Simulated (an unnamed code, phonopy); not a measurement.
Computed results, one entry a study.

## How BeS (F-43m) expands on warming

It takes space group F-43m (No. 216, cubic). The conventional cell has a = 4.796 Å, b = 4.796 Å, c = 4.796 Å, α = 90.00°, β = 90.00°, γ = 90.00°. Nearest to Be lie 4 S at 2.08 Å. Nearest to S lie 4 Be at 2.08 Å. Farther neighbours and most contacts between anions are not listed.

| Quantity | Value |
| --- | --- |
| method | DFT LDA, scalar-relativistic, plane waves, PAW |
| program | unnamed code and phonopy 4.10.0 |
| settings of one run | cutoff 487.2 eV, 8×8×8 k-mesh, fixed occupations, highest temperature 800 K, menu sort converge, 4×4×4 q-mesh |
| cost | 8 runs, 5.5 min in all on 4 threads of Intel Xeon Platinum 8375C at 2.90GHz (Ice Lake), shared host (the runs of this entry) |
| notes | The database entry behind the starting cell differs from later determinations by our own check (0.1 to 0.3 % short, probably kX units). The program’s warnings: phonon interpolation lacks quadrupole term and thermal expansion settings. |
| settings of these figures | LDA, 487.2 eV, k 8×8×8, q 4×4×4 |
| volume expansion coefficient at 298 K | 17.69 1e-6/K |
| C_P at 298 K | 17.92 J/mol-atom/K |
| entropy at 298 K | 14.93 J/mol-atom/K |
| isothermal bulk modulus at 298 K | 98.21 GPa |
| Grüneisen parameter at 298 K | 0.8188 |
| volume at 298 K | 13.96 Å³/atom |
| principal linear expansion coefficients at 298 K | 5.897, 5.897, 5.897 1e-6/K |

Near room temperature BeS expands by 17.7 × 10⁻⁶/K in volume by LDA, with C_P = 17.9 J/(mol K) per mole of atoms and B_T = 98.2 GPa. C_P at room temperature is 72 % of the classical 3R an atom, so the stiffest modes are still partly frozen out.

[Hosts, paths, dates, database ids (printed as entryN), source tags and the programs' standing remarks are cut or masked in the printed files.]

[A step with changed settings may run another functional than the one named; its input shows which.]
